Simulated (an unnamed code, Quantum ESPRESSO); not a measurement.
**BP (P6_3mc): what goes wrong in a phonon run**

What do faulty inputs do to a phonon run on BP (P6_3mc)?

Method: DFT LDA, scalar-relativistic, plane waves, JTH PAW pseudopotentials, in Quantum ESPRESSO 7.5.

## 1. The structure

It takes space group P6_3mc (No. 186, hexagonal). The conventional cell has a = 3.157 Å, b = 3.157 Å, c = 5.239 Å, α = 90.00°, β = 90.00°, γ = 120.00°. B has 4 P at 1.94 to 1.96 Å nearest. Nearest to P lie 4 B at 1.94 to 1.96 Å. Farther neighbours are not listed.

## 2. Self-consistent run for the response

The response is built on this ground state, so it is converged far tighter than an energy would need. With a gap, occupations are fixed, which also allows the response to an electric field.

scf.in

```
 &control
    calculation='scf',
    prefix='x',
    outdir='./tmp',
    pseudo_dir='./pseudo',
    tprnfor=.true.,
    tstress=.true.,
 /
 &system
    ibrav=0,
    nat=4,
    ntyp=2,
    ecutwfc=40.0,
    ecutrho=200.0,
    occupations='fixed',
    nbnd=10,
 /
 &electrons
    conv_thr=1.0d-12,
    mixing_beta=0.7,
    electron_maxstep=100,
 /
ATOMIC_SPECIES
 B      10.8100  B.upf
 P      30.9738  P.upf
CELL_PARAMETERS angstrom
     3.157216302    0.000000000    0.000000000
    -1.578608151    2.734229523    0.000000000
     0.000000000    0.000000000    5.238578734
ATOMIC_POSITIONS crystal
 B      0.666666667   0.333333333   0.500459415
 B      0.333333333   0.666666667   0.000459415
 P      0.666666667   0.333333333   0.874540585
 P      0.333333333   0.666666667   0.374540585
K_POINTS automatic
 9 9 4 0 0 0
```

Run with:

```
> OMP_NUM_THREADS=1 mpirun -n 4 pw.x -nk 4 -in scf.in > scf.out
```

What it wrote:

```text
[banners, grids, parts of the stress and lines that vanish by symmetry left out]
Program PWSCF v.7.5
     file B.upf: wavefunction(s)  2S 0S 2P 0P renormalized
     file P.upf: wavefunction(s)  0S 0P renormalized
[...]
kinetic-energy cutoff     =      40.0000  Ry
     charge density cutoff     =     200.0000  Ry
     scf convergence threshold =      1.0E-12
[...]
Exchange-correlation= SLA PW NOGX NOGC
                           (   1   4   0   0   0   0   0)
[...]
12 Sym. Ops. (no inversion) found ( 6 have fractional translation)
[...]
number of k points=    36
[...]
End of self-consistent calculation
[...]
highest occupied, lowest unoccupied level (ev):     9.8050   10.5888
!    total energy              =    -128.60332048 Ry
[...]
convergence has been achieved in  11 iterations
[...]
atom    1 type  1   force =     0.00000000   -0.00000000    0.00000908
     atom    2 type  1   force =     0.00000000    0.00000000    0.00000908
     atom    3 type  2   force =     0.00000000    0.00000000   -0.00000908
     atom    4 type  2   force =    -0.00000000   -0.00000000   -0.00000908
     Total force =     0.000018     Total SCF correction =     0.000000
[...]
total   stress  (Ry/bohr**3)                   (kbar)     P=       -0.15
[...]
XML data file, charge density, pseudopotentials, collected wavefunctions

   JOB DONE.
```

Wall time 3 s (4 MPI ranks of Arm Neoverse V2, shared host); 11 s of CPU time.

Numbers from this step:

| Property | Result |
| --- | --- |
| volume per atom | 11.31 Å³ |
| pressure | -0.01467 GPa |
| gap on the k-mesh | 0.7838 eV |

The cell stands at -0.015 GPa, close enough for phonons.

## 3. Zone-centre response

At q = 0 one unit cell holds all displacements; symmetry groups them into irreducible representations that are solved one by one. The response to a field gives ε∞ and the Born charges, which polar modes need.

ph.in

```
phonons
 &inputph
    prefix='x',
    outdir='./tmp',
    fildyn='g.dyn',
    tr2_ph=1.0d-18,
    epsil=.true.,
 /
0.000000000 0.000000000 0.000000000
```

Run with:

```
> OMP_NUM_THREADS=1 mpirun -n 4 ph.x -nk 4 -in ph.in > ph.out
```

What it wrote:

```text
[banners, grids, parts of the stress and lines that vanish by symmetry left out]
[banner, memory and clock lines left out]
Program PHONON v.7.5

     ./tmp/x.save/

     file B.upf: wavefunction(s)  2S 0S 2P 0P renormalized
     file P.upf: wavefunction(s)  0S 0P renormalized

     IMPORTANT: XC functional enforced from input :
     Exchange-correlation= PW
                           (   1   4   0   0   0   0   0)
     Any further DFT definition will be discarded
     Please, verify this is what you really want

     G-vector sticks info

     Check: negative core charge=   -0.000002

     negative rho (up, down):  1.416E-03 0.000E+00
     Reading collected, re-writing distributed wavefunctions in ./tmp/

     Number and degeneracy of irreps per q-point
       N         xq(1)         xq(2)         xq(3)   N irreps
       1   0.000000000   0.000000000   0.000000000       8
        1   1   1   1   2   2   2   2

     Calculation of q =    0.0000000   0.0000000   0.0000000

     phonons

     bravais-lattice index     =            0
     lattice parameter (alat)  =       5.9663  a.u.
     unit-cell volume          =     305.1753 (a.u.)^3
     number of atoms/cell      =            4
     number of atomic types    =            2
     kinetic-energy cut-off    =      40.0000  Ry
     charge density cut-off    =     200.0000  Ry
     convergence threshold     =      1.0E-18
     beta                      =       0.7000
     number of iterations used =            4
     Exchange-correlation= PW
                           (   1   4   0   0   0   0   0)

     celldm(1)=    5.96627  celldm(2)=    0.00000  celldm(3)=    0.00000
     celldm(4)=    0.00000  celldm(5)=    0.00000  celldm(6)=    0.00000

     crystal axes: (cart. coord. in units of alat)
               a(1) = (  1.0000  0.0000  0.0000 )
               a(2) = ( -0.5000  0.8660  0.0000 )
               a(3) = (  0.0000  0.0000  1.6592 )

     reciprocal axes: (cart. coord. in units 2 pi/alat)
               b(1) = (  1.0000  0.5774 -0.0000 )
               b(2) = (  0.0000  1.1547  0.0000 )
               b(3) = (  0.0000 -0.0000  0.6027 )

     Atoms inside the unit cell:

     Cartesian axes

     site n.  atom      mass           positions (alat units)
        1  B      10.8100   tau(    1) = (    0.50000    0.28868    0.83038  )
        2  B      10.8100   tau(    2) = (   -0.00000    0.57735    0.00076  )
        3  P      30.9738   tau(    3) = (    0.50000    0.28868    1.45107  )
        4  P      30.9738   tau(    4) = (   -0.00000    0.57735    0.62145  )

     Computing dynamical matrix for
                    q = (   0.0000000   0.0000000   0.0000000 )

     13 Sym.Ops. (with q -> -q+G )

     G cutoff =  180.3336  (  14547 G-vectors)     FFT grid: ( 27, 27, 48)
     G cutoff =  144.2669  (  10347 G-vectors)  smooth grid: ( 25, 25, 40)
     number of k points=    36
                       cart. coord. in units 2pi/alat
        k(    1) = (   0.0000000   0.0000000   0.0000000), wk =   0.0061728
        k(    2) = (   0.0000000   0.0000000   0.1506714), wk =   0.0123457
        k(    3) = (   0.0000000   0.0000000  -0.3013428), wk =   0.0061728
        [... further k-points left out ...]

     PseudoPot. # 1 for B  read from file:
     ./pseudo/B.upf
     Pseudo is Projector augmented-wave + core cor, Zval =  3.0
     Shape of augmentation charge: SINC**2
     Using radial grid of  906 points,  4 beta functions with:
                l(1) =   0
                l(2) =   0
                l(3) =   1
                l(4) =   1
     Q(r) pseudized with 0 coefficients

     PseudoPot. # 2 for P  read from file:
     ./pseudo/P.upf
     Pseudo is Projector augmented-wave + core cor, Zval =  5.0
     Shape of augmentation charge: SINC**2
     Using radial grid of  994 points,  4 beta functions with:
                l(1) =   0
                l(2) =   0
                l(3) =   1
                l(4) =   1
     Q(r) pseudized with 0 coefficients

     Mode symmetry, C_6v (6mm)  point group:

     Electric field:
     Dielectric constant
     Born effective charges as d Force / d E

     Atomic displacements:
     There are    8 irreducible representations

     Representation     1      1 modes -  To be done

     Representation     2      1 modes -  To be done

     Representation     3      1 modes -  To be done

     Representation     4      1 modes -  To be done

     Representation     5      2 modes -  To be done

     Representation     6      2 modes -  To be done

     Representation     7      2 modes -  To be done

     Representation     8      2 modes -  To be done

     Alpha used in Ewald sum =   2.0000

     negative rho (up, down):  1.416E-03 0.000E+00

     Electric Fields Calculation

      thresh= 1.000E-02 alpha_mix =  0.700 |ddv_scf|^2 =  2.789E-07

      thresh= 5.281E-05 alpha_mix =  0.700 |ddv_scf|^2 =  6.300E-09

      thresh= 7.937E-06 alpha_mix =  0.700 |ddv_scf|^2 =  3.070E-10

      thresh= 1.752E-06 alpha_mix =  0.700 |ddv_scf|^2 =  5.455E-11

      thresh= 7.386E-07 alpha_mix =  0.700 |ddv_scf|^2 =  1.776E-13

      thresh= 4.215E-08 alpha_mix =  0.700 |ddv_scf|^2 =  8.053E-15

      thresh= 8.974E-09 alpha_mix =  0.700 |ddv_scf|^2 =  6.174E-17

      thresh= 7.858E-10 alpha_mix =  0.700 |ddv_scf|^2 =  9.342E-19

     End of electric fields calculation

          Dielectric constant in cartesian axis

          (       9.154434983       0.000000000       0.000000000 )
          (       0.000000000       9.154434981       0.000000000 )
          (       0.000000000       0.000000000       9.394383486 )

          Effective charges (d Force / dE) in cartesian axis without acoustic sum rule applied (asr)

           atom    1  B     Mean Z*:       -0.66186
      Ex  (       -0.66835       -0.00000        0.00000 )
      Ey  (        0.00000       -0.66835        0.00000 )
      Ez  (        0.00000        0.00000       -0.64887 )
           atom    2  B     Mean Z*:       -0.66186
      Ex  (       -0.66835       -0.00000        0.00000 )
      Ey  (       -0.00000       -0.66835        0.00000 )
      Ez  (        0.00000       -0.00000       -0.64887 )
           atom    3  P     Mean Z*:        0.64564
      Ex  (        0.63400       -0.00000        0.00000 )
      Ey  (       -0.00000        0.63400       -0.00000 )
      Ez  (        0.00000        0.00000        0.66894 )
           atom    4  P     Mean Z*:        0.64564
      Ex  (        0.63400       -0.00000        0.00000 )
      Ey  (       -0.00000        0.63400        0.00000 )
      Ez  (        0.00000        0.00000        0.66894 )

          Effective charges Sum: Mean:       -0.03243
             -0.06872       -0.00000        0.00000
             -0.00000       -0.06872        0.00000
              0.00000        0.00000        0.04014

          Effective charges (d Force / dE) in cartesian axis with asr applied:
           atom    1  B     Mean Z*:       -0.65375
      E*x (       -0.65118        0.00000       -0.00000 )
      E*y (        0.00000       -0.65118        0.00000 )
      E*z (        0.00000        0.00000       -0.65890 )
           atom    2  B     Mean Z*:       -0.65375
      E*x (       -0.65118        0.00000       -0.00000 )
      E*y (        0.00000       -0.65118        0.00000 )
      E*z (        0.00000       -0.00000       -0.65890 )
           atom    3  P     Mean Z*:        0.65375
      E*x (        0.65118       -0.00000       -0.00000 )
      E*y (       -0.00000        0.65118       -0.00000 )
      E*z (        0.00000        0.00000        0.65890 )
           atom    4  P     Mean Z*:        0.65375
      E*x (        0.65118       -0.00000        0.00000 )
      E*y (        0.00000        0.65118        0.00000 )
      E*z (        0.00000        0.00000        0.65890 )

     Representation #   1 mode #   1

     Self-consistent Calculation

      thresh= 1.000E-02 alpha_mix =  0.700 |ddv_scf|^2 =  2.224E-07

      thresh= 4.716E-05 alpha_mix =  0.700 |ddv_scf|^2 =  5.220E-09

      thresh= 7.225E-06 alpha_mix =  0.700 |ddv_scf|^2 =  5.538E-10

      thresh= 2.353E-06 alpha_mix =  0.700 |ddv_scf|^2 =  7.721E-11

      thresh= 8.787E-07 alpha_mix =  0.700 |ddv_scf|^2 =  2.958E-13

      thresh= 5.438E-08 alpha_mix =  0.700 |ddv_scf|^2 =  1.035E-14

[...]
End of self-consistent calculation

     Convergence has been achieved

     Representation #   2 mode #   2

     Self-consistent Calculation

[...]
End of self-consistent calculation

     Convergence has been achieved

     Representation #   3 mode #   3

     Self-consistent Calculation

[...]
End of self-consistent calculation

     Convergence has been achieved

     Representation #   4 mode #   4

     Self-consistent Calculation

[...]
End of self-consistent calculation

     Convergence has been achieved

     Representation #   5 modes #   5   6

     Self-consistent Calculation

[...]
End of self-consistent calculation

     Convergence has been achieved

     Representation #   6 modes #   7   8

     Self-consistent Calculation

[...]
End of self-consistent calculation

     Convergence has been achieved

     Representation #   7 modes #   9  10

     Self-consistent Calculation

[...]
End of self-consistent calculation

     Convergence has been achieved

     Representation #   8 modes #  11  12

     Self-consistent Calculation

      thresh= 1.000E-02 alpha_mix =  0.700 |ddv_scf|^2 =  9.500E-08

      thresh= 3.082E-05 alpha_mix =  0.700 |ddv_scf|^2 =  2.884E-09

      thresh= 5.371E-06 alpha_mix =  0.700 |ddv_scf|^2 =  7.407E-11

      thresh= 8.606E-07 alpha_mix =  0.700 |ddv_scf|^2 =  3.335E-13

      thresh= 5.775E-08 alpha_mix =  0.700 |ddv_scf|^2 =  4.435E-15

      thresh= 6.660E-09 alpha_mix =  0.700 |ddv_scf|^2 =  6.921E-17

      thresh= 8.319E-10 alpha_mix =  0.700 |ddv_scf|^2 =  3.603E-19

     End of self-consistent calculation

     Convergence has been achieved

     Number of q in the star =    1
     List of q in the star:
          1   0.000000000   0.000000000   0.000000000

          Dielectric constant in cartesian axis

          (       9.154434983       0.000000000       0.000000000 )
          (       0.000000000       9.154434981       0.000000000 )
          (       0.000000000       0.000000000       9.394383486 )

          Effective charges (d Force / dE) in cartesian axis without acoustic sum rule applied (asr)

           atom    1  B     Mean Z*:       -0.66186
      Ex  (       -0.66835       -0.00000        0.00000 )
      Ey  (        0.00000       -0.66835        0.00000 )
      Ez  (        0.00000        0.00000       -0.64887 )
           atom    2  B     Mean Z*:       -0.66186
      Ex  (       -0.66835       -0.00000        0.00000 )
      Ey  (       -0.00000       -0.66835        0.00000 )
      Ez  (        0.00000       -0.00000       -0.64887 )
           atom    3  P     Mean Z*:        0.64564
      Ex  (        0.63400       -0.00000        0.00000 )
      Ey  (       -0.00000        0.63400       -0.00000 )
      Ez  (        0.00000        0.00000        0.66894 )
           atom    4  P     Mean Z*:        0.64564
      Ex  (        0.63400       -0.00000        0.00000 )
      Ey  (       -0.00000        0.63400        0.00000 )
      Ez  (        0.00000        0.00000        0.66894 )

          Effective charges Sum: Mean:       -0.03243
             -0.06872       -0.00000        0.00000
             -0.00000       -0.06872        0.00000
              0.00000        0.00000        0.04014

          Effective charges (d Force / dE) in cartesian axis with asr applied:
           atom    1  B     Mean Z*:       -0.65375
      E*x (       -0.65118        0.00000       -0.00000 )
      E*y (        0.00000       -0.65118        0.00000 )
      E*z (        0.00000        0.00000       -0.65890 )
           atom    2  B     Mean Z*:       -0.65375
      E*x (       -0.65118        0.00000       -0.00000 )
      E*y (        0.00000       -0.65118        0.00000 )
      E*z (        0.00000       -0.00000       -0.65890 )
           atom    3  P     Mean Z*:        0.65375
      E*x (        0.65118       -0.00000       -0.00000 )
      E*y (       -0.00000        0.65118       -0.00000 )
      E*z (        0.00000        0.00000        0.65890 )
           atom    4  P     Mean Z*:        0.65375
      E*x (        0.65118       -0.00000        0.00000 )
      E*y (        0.00000        0.65118        0.00000 )
      E*z (        0.00000        0.00000        0.65890 )

     Diagonalizing the dynamical matrix

     q = (    0.000000000   0.000000000   0.000000000 )

 **************************************************************************
     freq (    1) =      -0.013058 [THz] =      -0.435570 [cm-1]
     freq (    2) =      -0.013058 [THz] =      -0.435570 [cm-1]
     freq (    3) =       0.014871 [THz] =       0.496027 [cm-1]
     freq (    4) =       6.385819 [THz] =     213.008000 [cm-1]
     freq (    5) =       6.385819 [THz] =     213.008000 [cm-1]
     freq (    6) =      15.600937 [THz] =     520.391233 [cm-1]
     freq (    7) =      23.287851 [THz] =     776.799082 [cm-1]
     freq (    8) =      23.444899 [THz] =     782.037667 [cm-1]
     freq (    9) =      23.444899 [THz] =     782.037667 [cm-1]
     freq (   10) =      24.263049 [THz] =     809.328195 [cm-1]
     freq (   11) =      24.570533 [THz] =     819.584749 [cm-1]
     freq (   12) =      24.570533 [THz] =     819.584749 [cm-1]
 **************************************************************************

     Mode symmetry, C_6v (6mm)  point group:

     freq (   1-   2) =         -0.4  [cm-1]   --> E_1             I+R
     freq (   3-   3) =          0.5  [cm-1]   --> A_1             I+R
     freq (   4-   5) =        213.0  [cm-1]   --> E_2             R
     freq (   6-   6) =        520.4  [cm-1]   --> B_1
     freq (   7-   7) =        776.8  [cm-1]   --> B_1
     freq (   8-   9) =        782.0  [cm-1]   --> E_2             R
     freq (  10-  10) =        809.3  [cm-1]   --> A_1             I+R
     freq (  11-  12) =        819.6  [cm-1]   --> E_1             I+R
```

Wall time 55 s (4 MPI ranks).

Numbers from this step:

```
miss of the charge sum rule                                       : 0.06870 e
largest acoustic frequency at the zone centre before the sum rule : 0.5 cm⁻¹
highest optical zone-centre mode (no LO-TO term)                  : 819.6 cm⁻¹
lowest optical zone-centre mode                                   : 213.0 cm⁻¹
mean high-frequency dielectric constant                           : 9.234
largest Born charge in size (third of the trace)                  : 0.6619 e
```

[end of part 1 of 2]

[Host names and launcher messages were left out of these logs when they were recorded.]

[Logs are printed without paths, hosts, clocks, repeated set-up lines and the standing remarks that a program may print on its own settings, such as how far it seeks lower states.]

[Hosts, paths, dates, database ids (printed as entryN), source tags and the programs' standing remarks are cut or masked in the printed files.]
